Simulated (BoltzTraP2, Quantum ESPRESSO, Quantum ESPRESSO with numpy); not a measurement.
# Band extrema and thermoelectric coefficients of AlP, part 4 of 4

Wanted: the gap, valleys, effective masses and constant-relaxation-time transport of AlP.

Quantum ESPRESSO 7.5; DFT LDA, scalar-relativistic, plane waves, GBRV ultrasoft pseudopotentials.

So far, gap on the ground-state mesh (eV): step 2 (a first look on a coarse mesh) 1.43; step 3 (ground state) 1.43.

The database entry behind the starting cell differs from later determinations by our own check (0.1 to 0.3 % short, probably kX units), so it need not match the best structure at ambient conditions.

## Step 7: Transport from the interpolated bands

Boltzmann transport with one relaxation time: doping only moves the chemical potential, and τ drops out of the Seebeck and Hall coefficients.

This step: DFT LDA, scalar-relativistic, plane waves, GBRV ultrasoft pseudopotentials (Quantum ESPRESSO with numpy post-processing).

Numbers from this step:

```yaml
hole_density_of_states_mass_at_300_k: 2.27 m_e, all valleys
electron_density_of_states_mass_at_300_k: 0.771 m_e, all valleys; rough where light
gap_used: 1.434 eV
```

Rigid bands, constant relaxation time; rows that the mesh does not resolve are left out; x, y and z agree. Transport, by row, the first 40 of 48 rows:

```csv
T (K),"doping (cm^-3, + holes)",mu - E_VBM (eV),S x (uV/K),sigma/tau x (1/(Ω m s)),kappa_e/tau x (W/(m K s)),S² sigma/tau x (W/(m K² s)),"R_H, B along z (cm³/C)",Lorenz number (1e-8 V²/K²),conductivity mass (m_e),minority/majority carriers,mean S with tau ~ 1/DOS (uV/K)
300,-1.00e21,1.839,-28.5,6.46e19,4.70e14,5.25e10,-0.00461,2.42,0.436,1.10e-32,-11.7
300,-3.00e20,1.631,-53.1,2.21e19,1.55e14,6.22e10,-0.0181,2.33,0.383,1.10e-28,-27.8
300,-1.00e20,1.528,-98.5,8.00e18,5.17e13,7.76e10,-0.0564,2.15,0.352,1.80e-26,-63.6
300,-3.00e19,1.464,-176.2,2.51e18,1.47e13,7.79e10,-0.189,1.95,0.337,7.10e-25,-133.4
300,-1.00e19,1.426,-262.2,8.47e17,4.74e12,5.82e10,-0.567,1.87,0.333,9.50e-24,-216.3
300,-3.00e18,1.391,-362.8,2.55e17,1.40e12,3.36e10,-1.89,1.83,0.332,1.20e-22,-315.5
300,-1.00e18,1.362,-456.6,8.51e16,4.65e11,1.77e10,-5.68,1.82,0.331,1.10e-21,-408.8
300,-1.00e17,1.302,-654.6,8.51e15,4.64e10,3.65e9,-56.8,1.82,0.331,1.20e-19,-606.6
300,1.00e17,0.1746,801.2,5.35e15,2.60e10,3.43e9,55.2,1.62,0.527,1.20e-19,763.3
300,1.00e18,0.115,602.8,5.35e16,2.60e11,1.94e10,5.52,1.62,0.527,1.20e-21,565.1
300,3.00e18,0.0864,508.2,1.60e17,7.81e11,4.14e10,1.84,1.62,0.527,1.30e-22,470.7
300,1.00e19,0.0546,404.7,5.35e17,2.61e12,8.75e10,0.55,1.63,0.527,1.10e-23,368.1
300,3.00e19,0.0244,310.7,1.60e18,7.93e12,1.55e11,0.182,1.65,0.528,1.20e-24,276.4
300,1.00e20,-0.0132,209.6,5.30e18,2.75e13,2.33e11,0.0532,1.73,0.532,8.20e-26,180.3
300,3.00e20,-0.0601,125.1,1.53e19,9.00e13,2.40e11,0.0169,1.96,0.551,4.50e-27,98.6
300,1.00e21,-0.1525,63,4.66e19,3.19e14,1.85e11,0.00471,2.28,0.605,3.80e-29,41.4
600,-1.00e21,1.831,-56.9,6.42e19,9.15e14,2.08e11,-0.00456,2.37,0.439,1.00e-16,-24.9
600,-3.00e20,1.619,-102.2,2.16e19,2.84e14,2.26e11,-0.0178,2.19,0.391,2.10e-14,-59.9
600,-1.00e20,1.504,-169.3,7.67e18,9.24e13,2.20e11,-0.0554,2.01,0.368,5.90e-13,-120.8
600,-3.00e19,1.419,-261.3,2.37e18,2.70e13,1.62e11,-0.187,1.91,0.357,1.00e-11,-209.4
600,-1.00e19,1.355,-352.3,7.96e17,8.92e12,9.88e10,-0.561,1.87,0.354,1.10e-10,-299.3
600,-3.00e18,1.29,-454.8,2.40e17,2.67e12,4.95e10,-1.87,1.86,0.353,1.20e-9,-401.3
600,-1.00e18,1.233,-549.1,7.99e16,8.88e11,2.41e10,-5.62,1.85,0.353,1.10e-8,-495.5
600,-1.00e17,1.113,-747.3,7.99e15,8.88e10,4.46e9,-56.2,1.85,0.353,1.10e-6,-693.7
600,1.00e17,0.4049,881.6,4.98e15,5.14e10,3.87e9,50.8,1.72,0.566,1.10e-6,844
600,1.00e18,0.2858,683.2,4.98e16,5.14e11,2.33e10,5.08,1.72,0.566,1.10e-8,645.7
600,3.00e18,0.2289,588.6,1.49e17,1.54e12,5.18e10,1.69,1.72,0.566,1.20e-9,551.1
600,1.00e19,0.1661,485,4.98e17,5.15e12,1.17e11,0.507,1.72,0.566,1.10e-10,447.6
600,3.00e19,0.108,390.8,1.49e18,1.55e13,2.28e11,0.169,1.73,0.567,1.20e-11,353.6
600,1.00e20,0.0408,288.9,4.93e18,5.24e13,4.12e11,0.0501,1.77,0.571,9.80e-13,252.2
600,3.00e20,-0.0299,199.7,1.45e19,1.62e14,5.79e11,0.0163,1.86,0.583,8.30e-14,164.1
600,1.00e21,-0.1395,115.7,4.58e19,5.68e14,6.14e11,0.00466,2.06,0.615,3.00e-15,83.9
900,-1.00e21,1.818,-84.6,6.37e19,1.33e15,4.56e11,-0.00448,2.33,0.443,3.10e-11,-40.4
900,-3.00e20,1.595,-144.2,2.10e19,4.03e14,4.37e11,-0.0173,2.13,0.402,1.80e-9,-91.2
900,-1.00e20,1.464,-220.7,7.34e18,1.32e14,3.57e11,-0.0539,2,0.384,3.00e-8,-164.1
900,-3.00e19,1.352,-317.2,2.25e18,3.92e13,2.26e11,-0.182,1.94,0.376,4.20e-7,-258.9
900,-1.00e19,1.262,-409.7,7.54e17,1.30e13,1.26e11,-0.547,1.92,0.374,4.00e-6,-350.9
900,-3.00e18,1.167,-512.6,2.27e17,3.92e12,5.95e10,-1.83,1.92,0.373,4.60e-5,-453.6
900,-1.00e18,1.081,-606.6,7.56e16,1.37e12,2.78e10,-5.47,2.01,0.373,4.10e-4,-547.9
900,-1.00e17,0.9051,-755,8.05e15,8.08e11,4.59e9,-49.6,11.2,-,0.038,-733.5
```

Mean of the diagonal. Seebeck coefficient against p-type doping:

```csv
p-type doping (cm^-3),300 K (μV/K),600 K (μV/K),900 K (μV/K)
1.0e17,801,882,814
1.0e18,603,683,733
3.0e18,508,589,640
1.0e19,405,485,536
3.0e19,311,391,442
1.0e20,210,289,340
3.0e20,125,200,248
1.0e21,63,116,157
```

Table of density of states by energy, zero at the valence-band maximum; read off at these points:

energy (eV), density of states (states/eV/cell) and a bar:
```
    -1.48       1.62 ##############################
    -1.40       1.58 #############################
    -1.20       1.55 #############################
    -1.00       1.49 ############################
    -0.80       1.53 ############################
    -0.60       0.89 #################
    -0.40       0.64 ############
    -0.20       0.44 ########
     0.00       0.02 
     0.20       0.00 
     0.40       0.00 
     0.60       0.00 
     0.80       0.00 
     1.00       0.00 
     1.20       0.00 
     1.40       0.00 
     1.60       0.10 ##
     1.80       0.15 ###
     2.00       0.26 #####
     2.20       0.31 ######
     2.40       0.50 #########
     2.60       0.63 ############
     2.80       0.82 ###############
     2.88       0.98 ##################
```

Settings: bands on 20×20×20 points, 1607 star functions (5 a point), sums on 120×120×120; no shift of the gap.

The thermal density-of-states mass of electrons, 0.77 mₑ, agrees with 0.75 mₑ from the curvature and the valley count.

## Step 8: The same bands in BoltzTraP2

A public code on the same bands checks the own sums.

This step: DFT LDA, scalar-relativistic, plane waves, GBRV ultrasoft pseudopotentials; rigid bands, constant relaxation time (BoltzTraP2 26.3.1).

Started as:

```
> btp2 -vv -n 4 interpolate -m 5 -e -0.1 -E 0.1 x.save
> btp2 -vv -n 4 integrate interpolation.bt2 250:800:250
```

Numbers of over 12 decimals in the logs are rounded to 6 here.

Log:

```text
[... loader messages cut ...]
INFO    │ successfully loaded a Quantum ESPRESSO calculation
INFO    │ Fermi energy: 0.179227
INFO    │ Number of independent second-order linear response tensors: 1
INFO    │ Nvalence (before BANDANA) = 8
INFO    │ BANDANA output
INFO    │ 1 -0.027652 0.179227 True
INFO    │ 2 0.046268 0.179227 True
INFO    │ 3 0.072896 0.179227 True
INFO    │ 4 0.231935 0.336655 True
INFO    │ 5 0.264407 0.422170 True
INFO    │ Nvalence (after BANDANA chops off low and high lying bands) = 6.0
INFO    │ there are 256 irreducible k points in the input
INFO    │ 1280 irreducible k points have been requested
INFO    │ 48 unique rotations
INFO    │ 61440 total k points in the sphere
INFO    │ 1522 irreducible k points have been generated
INFO    │ the interpolation took 0.516 s
INFO    │ about to save the results to <dir>
INFO    │ saving the results took 0.0739 s
INFO    │ successfully loaded a BT2 calculation
INFO    │ Fermi energy: 0.179227
INFO    │ sucessfully loaded interpolation.bt2
INFO    │ rebuilding the bands took 0.489 s
INFO    │ computing the DOS took 0.324 s
INFO    │ smoothing the DOS took 0.000627 s
INFO    │ Temperatures: [250. 500. 750.]
INFO    │ Fermi level from DFT: 0.179227
INFO    │ Refined Fermi level: 0.205502
INFO    │ Intrinsic chemical potential for each T: [0.20550178 0.20550178 0.20550178]
INFO    │ Chemical potentials: [-0.00556039 -0.00516477 -0.00476915 ...  0.39994799  0.40034361
INFO    │   0.40073923]
INFO    │ computing the FD moments took 0.316 s
INFO    │ trace output file: interpolation.trace
INFO    │ conductivity/seebeck output file: interpolation.condtens
INFO    │ Hall coefficient output file: interpolation.halltens
INFO    │ JSON output file: interpolation.btj
```

Wall time 5.1 s (4 threads of Arm Neoverse V2, shared host); peak memory 0.49 GiB; 5.8 s of CPU time.

Resolved: 1.6 or more steps of the interpolation mesh to the thermal or Fermi wavevector, and some 400 points in the thermal shell; interpolated between the rows of .condtens and .halltens to the stated doping; x, y and z agree. Transport, by row:

```csv
T (K),"doping (cm^-3, + holes)",mu - E_VBM (eV),S x (uV/K),sigma/tau x (1/(Ω m s)),kappa_e/tau x (W/(m K s)),"R_H xyz, B along z (cm³/C)",resolved by the mesh
250,-1.00e21,1.84,-27.9,6.34e19,3.97e14,-0.00481,no
250,-3.00e20,1.633,-46,2.20e19,1.30e14,-0.0184,no
250,-1.00e20,1.529,-81.8,8.06e18,4.41e13,-0.0562,no
250,-3.00e19,1.469,-160.1,2.51e18,1.23e13,-0.191,no
250,-1.00e19,1.433,-240.3,8.33e17,4.13e12,-0.582,no
250,-1.00e18,1.378,-433.1,8.31e16,3.93e11,-5.88,no
250,1.00e18,0.0896,587.8,5.25e16,2.06e11,5.98,no
250,1.00e19,0.0391,389.1,5.28e17,2.09e12,0.593,no
250,3.00e19,0.0134,294,1.60e18,6.43e12,0.194,no
250,1.00e20,-0.0195,190.8,5.34e18,2.34e13,0.0556,no
250,3.00e20,-0.0631,111.9,1.53e19,7.77e13,0.017,no
250,1.00e21,-0.1538,54.1,4.58e19,2.82e14,0.00458,no
500,-1.00e21,1.834,-47.1,6.40e19,7.73e14,-0.00461,yes
500,-3.00e20,1.624,-87.6,2.17e19,2.43e14,-0.018,no
500,-1.00e20,1.513,-147.6,7.76e18,7.92e13,-0.0559,no
500,-3.00e19,1.436,-237.5,2.40e18,2.28e13,-0.188,yes
500,-1.00e19,1.38,-327.8,8.06e17,7.48e12,-0.568,yes
500,-1.00e18,1.277,-524.2,8.08e16,7.42e11,-5.69,yes
500,1.00e18,0.2263,662.1,5.06e16,4.26e11,5.29,yes
500,1.00e19,0.1264,464,5.06e17,4.28e12,0.527,yes
500,3.00e19,0.0776,369.8,1.52e18,1.29e13,0.175,yes
500,1.00e20,0.0204,267.8,5.02e18,4.41e13,0.0517,yes
500,3.00e20,-0.0421,179.5,1.48e19,1.38e14,0.0167,yes
500,1.00e21,-0.1449,99.9,4.63e19,4.89e14,0.00467,yes
750,-1.00e21,1.825,-70.7,6.38e19,1.13e15,-0.00454,yes
750,-3.00e20,1.608,-124.3,2.13e19,3.43e14,-0.0175,yes
750,-1.00e20,1.485,-196.4,7.48e18,1.12e14,-0.0548,yes
750,-3.00e19,1.387,-291.1,2.30e18,3.31e13,-0.185,yes
750,-1.00e19,1.31,-383.1,7.70e17,1.09e13,-0.557,yes
750,-1.00e18,1.158,-580.3,7.72e16,1.09e12,-5.58,yes
750,1.00e18,0.3793,711.7,4.84e16,6.28e11,5,yes
750,1.00e19,0.2299,513.5,4.84e17,6.32e12,0.5,yes
750,3.00e19,0.1576,419.2,1.45e18,1.90e13,0.166,yes
750,1.00e20,0.0754,316.9,4.81e18,6.40e13,0.0495,yes
750,3.00e20,-0.0082,226.4,1.42e19,1.96e14,0.0162,yes
750,1.00e21,-0.1288,137.4,4.54e19,6.83e14,0.00463,yes
```

## Step 9: Results

- gap: 1.434 eV, indirect
- valence-band maximum: Γ
- conduction-band minimum: X
- electron masses (mₑ): 0.246, 0.246, 0.783
- electron valleys: 3
- hole masses along [100], from the top branch down (mₑ): 0.533, 0.533, 0.193
- hole masses along [111], from the top branch down (mₑ): 1.37, 1.37, 0.134
- Seebeck coefficient at 300 K, n-type 1e19 cm⁻³ (x, y, z): -262, -262, -262 µV/K
- Seebeck coefficient at 300 K, p-type 1e19 cm⁻³ (x, y, z): 405, 405, 405 µV/K

What this shows: AlP has an indirect gap of 1.43 eV at this level, from Γ to X, with conductivity masses of 0.32 mₑ (from the curvature) for electrons and 0.53 mₑ (thermal average) for holes. The conduction valley is strongly anisotropic: its heaviest mass is 3.2 times its lightest. The valence top is 3-fold degenerate, so holes have several branches whose masses depend on direction. At 1e20 cm⁻³ and 300 K the power factor over τ is larger for holes, by a factor of 3.0; equal relaxation times are assumed, which favours heavy bands. Between 1e17 and 1e18 cm⁻³ the Seebeck coefficient of holes falls by 198 µV/K, the (k/e) ln 10 = 198 µV/K a decade of a non-degenerate gas. Semilocal functionals usually give gaps that are too small, and light masses that are too light along with them. Without spin–orbit coupling the valence top is threefold; the coupling would split off one band and change the heavy-hole masses.

[Launcher and loader lines and one remark on files are left out of these logs.]

[Logs are printed without paths, hosts, clocks, repeated set-up lines and the standing remarks that a program may print on its own settings, such as how far it seeks lower states.]

[Hosts, paths, dates, database ids (printed as entryN), source tags and the programs' standing remarks are cut or masked in the printed files.]
